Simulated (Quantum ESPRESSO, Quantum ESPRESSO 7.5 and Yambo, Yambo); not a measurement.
# Quasiparticle gap of WS2 (2H monolayer) in Yambo

Wanted: ground state, empty states, screening and self-energy for WS2 (2H monolayer).

Calculated with Quantum ESPRESSO 7.5 and Yambo 5.3.0; PBE and many-body steps on it, plane waves.

**What was measured.**

- Gap 2.4 eV: quasiparticle direct gap at K, n=1 exciton energy plus estimated binding energy; reflectance contrast with empirical exciton scaling; 70 K; monolayer (exfoliated uncapped monolayer on fused silica) on fused silica (“Coulomb engineering of the bandgap in 2D semiconductors”, 2017, arxiv:1702.01204).

- Gap 2.14 eV: transport (quasiparticle) gap of monolayer from electron and hole threshold voltage difference; ionic liquid gated FET transport; 240 K; monolayer (exfoliated monolayer on SiO2/Si covered by DEME-TFSI ionic liquid) (“Mono- and Bilayer WS2 Light-Emitting Transistors”, 2014, arxiv:1403.7551).

- Gap 2.73 eV: single-particle (quasiparticle) direct gap at K; two-photon photoluminescence excitation; monolayer (mechanically exfoliated monolayer) (“Exciton Binding Energy of Monolayer WS2”, 2014, arxiv:1403.5108).

- Gap 2.026 eV: optical gap, exciton PL peak directly after passivation; photoluminescence; 300 K; monolayer (exfoliated monolayer treated with 2-furanmethanethiol then Li-TFSI) on SiO2/Si (“Synchronized Photoluminescence and Electrical Mobility Enhancement in 2D WS2 through Sequence-Specific Chemical Passivation”, 2024, pmc:11673568).

- Gap 1.97 eV: optical gap from PL emission peak (excitonic); photoluminescence; monolayer (CVD-grown single-crystal monolayer nucleated on Au dot on SiO2/Si) on SiO2/Si (“Nucleation dynamics of single crystal WS2 from droplet precursors uncovered by in-situ monitoring”, 2019, pmc:6736981).

This is a selection; 30 further reports are not listed.

## Step 1: The structure

The cell holds 3 atoms: 1 W and 2 S. Cell: a = 3.187 Å, b = 3.187 Å, c = 16.000 Å, α = 90.0°, β = 90.0°, γ = 120.0°. Vacuum lies along c.

As a file:

```cif
data_structure
_symmetry_space_group_name_H-M 'P 1'
_symmetry_Int_Tables_number 1
_cell_length_a 3.1869
_cell_length_b 3.1869
_cell_length_c 16.0000
_cell_angle_alpha 90.000
_cell_angle_beta 90.000
_cell_angle_gamma 120.000
_cell_volume 140.73
loop_
_atom_site_label
_atom_site_type_symbol
_atom_site_fract_x
_atom_site_fract_y
_atom_site_fract_z
_atom_site_occupancy
W1 W 0.33333 0.66667 0.50000 1
S2 S 0.66667 0.33333 0.59821 1
S3 S 0.66667 0.33333 0.40179 1
```

The structure was relaxed with PBE. The runs that relaxed it are not among those shown. Spin-orbit coupling is left out unless a step names it.

## Step 2: Ground state

This step: Quantum ESPRESSO 7.5; DFT, PBE, plane waves, norm-conserving pseudopotentials.

The ground-state density comes first.

The input, pw.in:

```
&control
  calculation = 'scf'
  prefix = 'x'
  outdir = 'o'
  pseudo_dir = 'pseudo'
/
&system
  ibrav = 0
  nat = 3
  ntyp = 2
  ecutwfc = 62.0
  nbnd = 18
  force_symmorphic = .true.
/
&electrons
  conv_thr = 1e-10
  electron_maxstep = 80
  mixing_beta = 0.5
/
ATOMIC_SPECIES
  W 183.84 W.upf
  S 32.06 S.upf
CELL_PARAMETERS angstrom
  3.1869316859 0.0000000000 0.0000000000
  -1.5934658430 2.7599638001 0.0000000000
  0.0000000000 0.0000000000 16.0000000000
ATOMIC_POSITIONS crystal
  W 0.3333333333 0.6666666667 0.5000000000
  S 0.6666666667 0.3333333333 0.5982131477
  S 0.6666666667 0.3333333333 0.4017868523
K_POINTS automatic
  12 12 1 0 0 0
```

Started as:

```console
> OMP_NUM_THREADS=1 mpirun -n 8 pw.x -nk 8 -in pw.in > pw.out
```

The program printed:

```text
Program PWSCF v.7.5 starts

     This program is part of the open-source Quantum ESPRESSO suite
     for quantum simulation of materials; please cite
         "P. Giannozzi et al., J. Phys.:Condens. Matter 21 395502 (2009);
         "P. Giannozzi et al., J. Phys.:Condens. Matter 29 465901 (2017);
         "P. Giannozzi et al., J. Chem. Phys. 152 154105 (2020);
     in publications or presentations arising from this work. More details at
     Message from routine setup:
     using ibrav=0 with symmetry is DISCOURAGED, use correct ibrav instead

     G-vector sticks info

     bravais-lattice index     =            0
     lattice parameter (alat)  =       6.0224  a.u.
     unit-cell volume          =     949.7137 (a.u.)^3
     number of atoms/cell      =            3
     number of atomic types    =            2
     number of electrons       =        26.00
     number of Kohn-Sham states=           18
     kinetic-energy cutoff     =      62.0000  Ry
     charge density cutoff     =     248.0000  Ry
     scf convergence threshold =      1.0E-10
     mixing beta               =       0.5000
     number of iterations used =            8  plain     mixing
     Exchange-correlation= PBE
                           (   1   4   3   4   0   0   0)

     celldm(1)=   6.022428  celldm(2)=   0.000000  celldm(3)=   0.000000
     celldm(4)=   0.000000  celldm(5)=   0.000000  celldm(6)=   0.000000

     crystal axes: (cart. coord. in units of alat)
               a(1) = (   1.000000   0.000000   0.000000 )
               a(2) = (  -0.500000   0.866025   0.000000 )
               a(3) = (   0.000000   0.000000   5.020503 )

     reciprocal axes: (cart. coord. in units 2 pi/alat)
               b(1) = (  1.000000  0.577350 -0.000000 )
               b(2) = (  0.000000  1.154701  0.000000 )
               b(3) = (  0.000000 -0.000000  0.199183 )
     Pseudo is Norm-conserving + core correction, Zval = 14.0
     Generated using ONCVPSP code by D. R. Hamann
     Using radial grid of 1396 points,  8 beta functions with:
     Pseudo is Norm-conserving + core correction, Zval =  6.0
     Generated using ONCVPSP code by D. R. Hamann
     Using radial grid of 1146 points,  6 beta functions with:
     W                14.00   183.84000     W ( 1.00)
     S                 6.00    32.06000     S ( 1.00)

     12 Sym. Ops. (no inversion) found

   Cartesian axes

     site n.     atom                  positions (alat units)
         1        W      tau(   1) = (  -0.0000000   0.5773503   2.5102515  )
         2        S      tau(   2) = (   0.5000000   0.2886751   3.0033309  )
         3        S      tau(   3) = (   0.5000000   0.2886751   2.0171721  )

     number of k points=    19
                       cart. coord. in units 2pi/alat
        k(    1) = (   0.0000000   0.0000000   0.0000000), wk =   0.0138889
        k(    2) = (   0.0000000   0.0962250   0.0000000), wk =   0.0833333
        k(    3) = (   0.0000000   0.1924501   0.0000000), wk =   0.0833333
        k(    4) = (   0.0000000   0.2886751   0.0000000), wk =   0.0833333
        k(    5) = (   0.0000000   0.3849002   0.0000000), wk =   0.0833333
        k(    6) = (   0.0000000   0.4811252   0.0000000), wk =   0.0833333
        k(    7) = (   0.0000000  -0.5773503   0.0000000), wk =   0.0416667
        k(    8) = (   0.0833333   0.1443376   0.0000000), wk =   0.0833333
        k(    9) = (   0.0833333   0.2405626   0.0000000), wk =   0.1666667
        k(   10) = (   0.0833333   0.3367877   0.0000000), wk =   0.1666667
     [... 7 further rows ...]
        k(   18) = (   0.2500000   0.5292377   0.0000000), wk =   0.1666667
        k(   19) = (   0.3333333   0.5773503   0.0000000), wk =   0.0277778

     Dense  grid:    62407 G-vectors     FFT dimensions: (  32,  32, 160)

     Initial potential from superposition of free atoms

     starting charge      25.9994, renormalised to      26.0000
     Starting wfcs are   18 randomized atomic wfcs

     per-process dynamical memory:    51.3 Mb

     Self-consistent Calculation

     iteration #  1     ecut=    62.00 Ry     beta= 0.50

     Threshold (ethr) on eigenvalues was too large:
     Diagonalizing with lowered threshold

     total energy              =    -196.01578828 Ry
     estimated scf accuracy    <       0.09601047 Ry

     iteration #  2     ecut=    62.00 Ry     beta= 0.50

     total energy              =    -196.02487284 Ry
     estimated scf accuracy    <       0.02864383 Ry

     iteration #  3     ecut=    62.00 Ry     beta= 0.50

     total energy              =    -196.03042314 Ry
     estimated scf accuracy    <       0.03230856 Ry

     iteration #  4     ecut=    62.00 Ry     beta= 0.50

     total energy              =    -196.03453311 Ry
     estimated scf accuracy    <       0.00073704 Ry

     iteration #  5     ecut=    62.00 Ry     beta= 0.50

     total energy              =    -196.03468669 Ry
     estimated scf accuracy    <       0.00037476 Ry

     iteration #  6     ecut=    62.00 Ry     beta= 0.50

     total energy              =    -196.03472203 Ry
     estimated scf accuracy    <       0.00001566 Ry

     iteration #  7     ecut=    62.00 Ry     beta= 0.50

     total energy              =    -196.03472791 Ry
     estimated scf accuracy    <       0.00000182 Ry

     iteration #  8     ecut=    62.00 Ry     beta= 0.50

     total energy              =    -196.03472776 Ry
     estimated scf accuracy    <       0.00000069 Ry

     iteration #  9     ecut=    62.00 Ry     beta= 0.50

     total energy              =    -196.03472795 Ry
     estimated scf accuracy    <       0.00000008 Ry

     iteration # 10     ecut=    62.00 Ry     beta= 0.50

     total energy              =    -196.03472795 Ry
     estimated scf accuracy    <       0.00000001 Ry

     iteration # 11     ecut=    62.00 Ry     beta= 0.50

     total energy              =    -196.03472796 Ry
     estimated scf accuracy    <          9.8E-10 Ry

     iteration # 12     ecut=    62.00 Ry     beta= 0.50

     total energy              =    -196.03472796 Ry
     estimated scf accuracy    <          1.1E-10 Ry

     iteration # 13     ecut=    62.00 Ry     beta= 0.50

     End of self-consistent calculation

          k = 0.0000 0.0000 0.0000 (  7833 PWs)   bands (ev):

   -73.4103 -37.6401 -37.4887 -37.4887 -14.0833 -12.4619  -5.6711  -2.1900
    -2.1900  -1.4560  -0.9677  -0.9677   0.6068   3.5180   3.5180   3.6644
     3.6644   5.5754

          k = 0.0000 0.0962 0.0000 (  7843 PWs)   bands (ev):

   -73.4092 -37.6360 -37.5110 -37.4939 -13.9700 -12.4200  -5.5349  -2.4869
    -2.0792  -1.8552  -1.1459  -0.7682   0.5483   3.3897   3.4196   3.5639
     3.7293   5.8697

          k = 0.0000 0.1925 0.0000 (  7875 PWs)   bands (ev):

   -73.4063 -37.6251 -37.5716 -37.5080 -13.6472 -12.3011  -5.1676  -3.1748
    -2.4987  -1.7739  -1.5618  -0.7578   0.2854   3.0003   3.3467   3.4352
     4.2152   6.3520

          k = 0.0000 0.2887 0.0000 (  7885 PWs)   bands (ev):

     [... further k-points ...]

     highest occupied, lowest unoccupied level (ev):     0.6478    2.4591

!    total energy              =    -196.03472796 Ry
     estimated scf accuracy    <          4.9E-11 Ry

     The total energy is the sum of the following terms:
     one-electron contribution =    -783.52397267 Ry
     hartree contribution      =     392.45804615 Ry
     xc contribution           =     -45.87677101 Ry
     ewald contribution        =     240.90796958 Ry

     convergence has been achieved in  13 iterations

     XML data file, charge density, pseudopotentials, collected wavefunctions

=------------------------------------------------------------------------------=
   JOB DONE.
=------------------------------------------------------------------------------=
```

It took 12 s on 8 MPI ranks of Arm Neoverse V1, shared host; peak memory 0.75 GiB; 93 s of CPU time.

This step gave:

```yaml
total_energy: -2667.1884 eV
gap: 1.811 eV
k_of_the_valence_top: 0.3333, 0.3333, 0
k_of_the_conduction_bottom: 0.3333, 0.3333, 0
least_direct_gap: 1.811 eV
```

The gap is direct, at (0.333, 0.333, 0.000).

## Step 3: Empty states on the mesh, 6×6×1 mesh, 79 bands

The sums over transitions need many empty states on a uniform mesh; this step solves for them.

Edit pw.in of step 2 so:

```diff
@@ -1,3 +1,3 @@
 &control
-  calculation = 'scf'
+  calculation = 'nscf'
   prefix = 'x'
@@ -11,3 +11,3 @@
   ecutwfc = 62.0
-  nbnd = 18
+  nbnd = 79
   force_symmorphic = .true.
@@ -15,5 +15,6 @@
 &electrons
-  conv_thr = 1e-10
+  conv_thr = 1e-9
   electron_maxstep = 80
-  mixing_beta = 0.5
+  diago_full_acc = .true.
+  diago_thr_init = 5e-6
 /
@@ -31,2 +32,2 @@
 K_POINTS automatic
-  12 12 1 0 0 0
+  6 6 1 0 0 0
```

Started as:

```console
> OMP_NUM_THREADS=1 mpirun -n 8 pw.x -nk 4 -in pw.in > pw.out
```

The program printed:

```text
[banner, memory and clock lines left out]
Program PWSCF v.7.5 starts

     Atomic positions and unit cell read from directory:
     o/x.save/

     Message from routine setup:
     using ibrav=0 with symmetry is DISCOURAGED, use correct ibrav instead

     bravais-lattice index     =            0
     lattice parameter (alat)  =       6.0224  a.u.
     unit-cell volume          =     949.7137 (a.u.)^3
     number of atoms/cell      =            3
     number of atomic types    =            2
     number of electrons       =        26.00
     number of Kohn-Sham states=           79
     kinetic-energy cutoff     =      62.0000  Ry
     charge density cutoff     =     248.0000  Ry
     Exchange-correlation= PBE
                           (   1   4   3   4   0   0   0)

     celldm(1)=   6.022428  celldm(2)=   0.000000  celldm(3)=   0.000000
     celldm(4)=   0.000000  celldm(5)=   0.000000  celldm(6)=   0.000000

     crystal axes: (cart. coord. in units of alat)
               a(1) = (   1.000000   0.000000   0.000000 )
               a(2) = (  -0.500000   0.866025   0.000000 )
               a(3) = (   0.000000   0.000000   5.020503 )

     reciprocal axes: (cart. coord. in units 2 pi/alat)
               b(1) = (  1.000000  0.577350 -0.000000 )
               b(2) = (  0.000000  1.154701  0.000000 )
               b(3) = (  0.000000 -0.000000  0.199183 )
     Pseudo is Norm-conserving + core correction, Zval = 14.0
     Generated using ONCVPSP code by D. R. Hamann
     Using radial grid of 1396 points,  8 beta functions with:
     Pseudo is Norm-conserving + core correction, Zval =  6.0
     Generated using ONCVPSP code by D. R. Hamann
     Using radial grid of 1146 points,  6 beta functions with:
     W                14.00   183.84000     W ( 1.00)
     S                 6.00    32.06000     S ( 1.00)

     12 Sym. Ops. (no inversion) found

   Cartesian axes

     site n.     atom                  positions (alat units)
         1        W      tau(   1) = (  -0.0000000   0.5773503   2.5102515  )
         2        S      tau(   2) = (   0.5000000   0.2886751   3.0033309  )
         3        S      tau(   3) = (   0.5000000   0.2886751   2.0171721  )

     number of k points=     7
                       cart. coord. in units 2pi/alat
        k(    1) = (   0.0000000   0.0000000   0.0000000), wk =   0.0555556
        k(    2) = (   0.0000000   0.1924501   0.0000000), wk =   0.3333333
        k(    3) = (   0.0000000   0.3849002   0.0000000), wk =   0.3333333
        k(    4) = (   0.0000000  -0.5773503   0.0000000), wk =   0.1666667
        k(    5) = (   0.1666667   0.2886751   0.0000000), wk =   0.3333333
        k(    6) = (   0.1666667   0.4811252   0.0000000), wk =   0.6666667
        k(    7) = (   0.3333333   0.5773503   0.0000000), wk =   0.1111111

     Dense  grid:    62407 G-vectors     FFT dimensions: (  32,  32, 160)

     The potential is recalculated from file :
     o/x.save/charge-density

     Starting wfcs are   18 randomized atomic wfcs +   61 random wfcs

     Band Structure Calculation

     End of band structure calculation

          k = 0.0000 0.0000 0.0000 (  7833 PWs)   bands (ev):

   -73.4103 -37.6400 -37.4886 -37.4886 -14.0833 -12.4618  -5.6711  -2.1899
    -2.1899  -1.4559  -0.9676  -0.9676   0.6068   3.5180   3.5180   3.6644
     3.6644   5.5754   6.1880   6.2014   7.5642   9.2387   9.3798  10.9645
[...]
30.7891  30.7891  31.4966  31.4966  31.7811  32.3386  32.7466

          k = 0.0000 0.1925 0.0000 (  7875 PWs)   bands (ev):

[...]
31.8667  32.2454  32.4779  32.7637  32.9754  33.1333  33.1901

          k = 0.0000 0.3849 0.0000 (  7849 PWs)   bands (ev):

[...]
26.1369  26.8727  26.9562  27.3946  27.6444  28.2501  28.9000  29.1070
    29.1360  29.5863  30.2448  30.9120  31.0944  31.1392  32.2435  32.4466
    32.4602  33.7400  33.8348  34.3653  34.4178  34.4609  34.8929

          k = 0.0000-0.5774 0.0000 (  7782 PWs)   bands (ev):

     [... further k-points ...]

     highest occupied, lowest unoccupied level (ev):     0.6479    2.4592

     XML data file, pseudopotentials, collected wavefunctions
```

Wall time 6.9 s (8 MPI ranks); peak memory 0.61 GiB; 54 s of CPU time.

This step gave:

* gap: 1.811 eV
* k of the valence top: 0.3333, 0.3333, 0
* k of the conduction bottom: 0.3333, 0.3333, 0
* least direct gap: 1.811 eV
* k points computed: 7
* lowest point of the top converged band, above the valence top: 32.10 eV

On this mesh the gap is 1.811 eV.

[end of part 1 of 2]

[Paths, hosts, dates, memory and timing lines, banners, echoed tables and standing remarks are left out of the program output.]

[Logs are printed without paths, hosts, clocks, repeated set-up lines and the standing remarks that a program may print on its own settings, such as how far it seeks lower states.]

[Runs of the session that timed out or met a known fault of the program may be left out.]

[Hosts, paths, dates, database ids (printed as entryN), source tags and the programs' standing remarks are cut or masked in the printed files.]
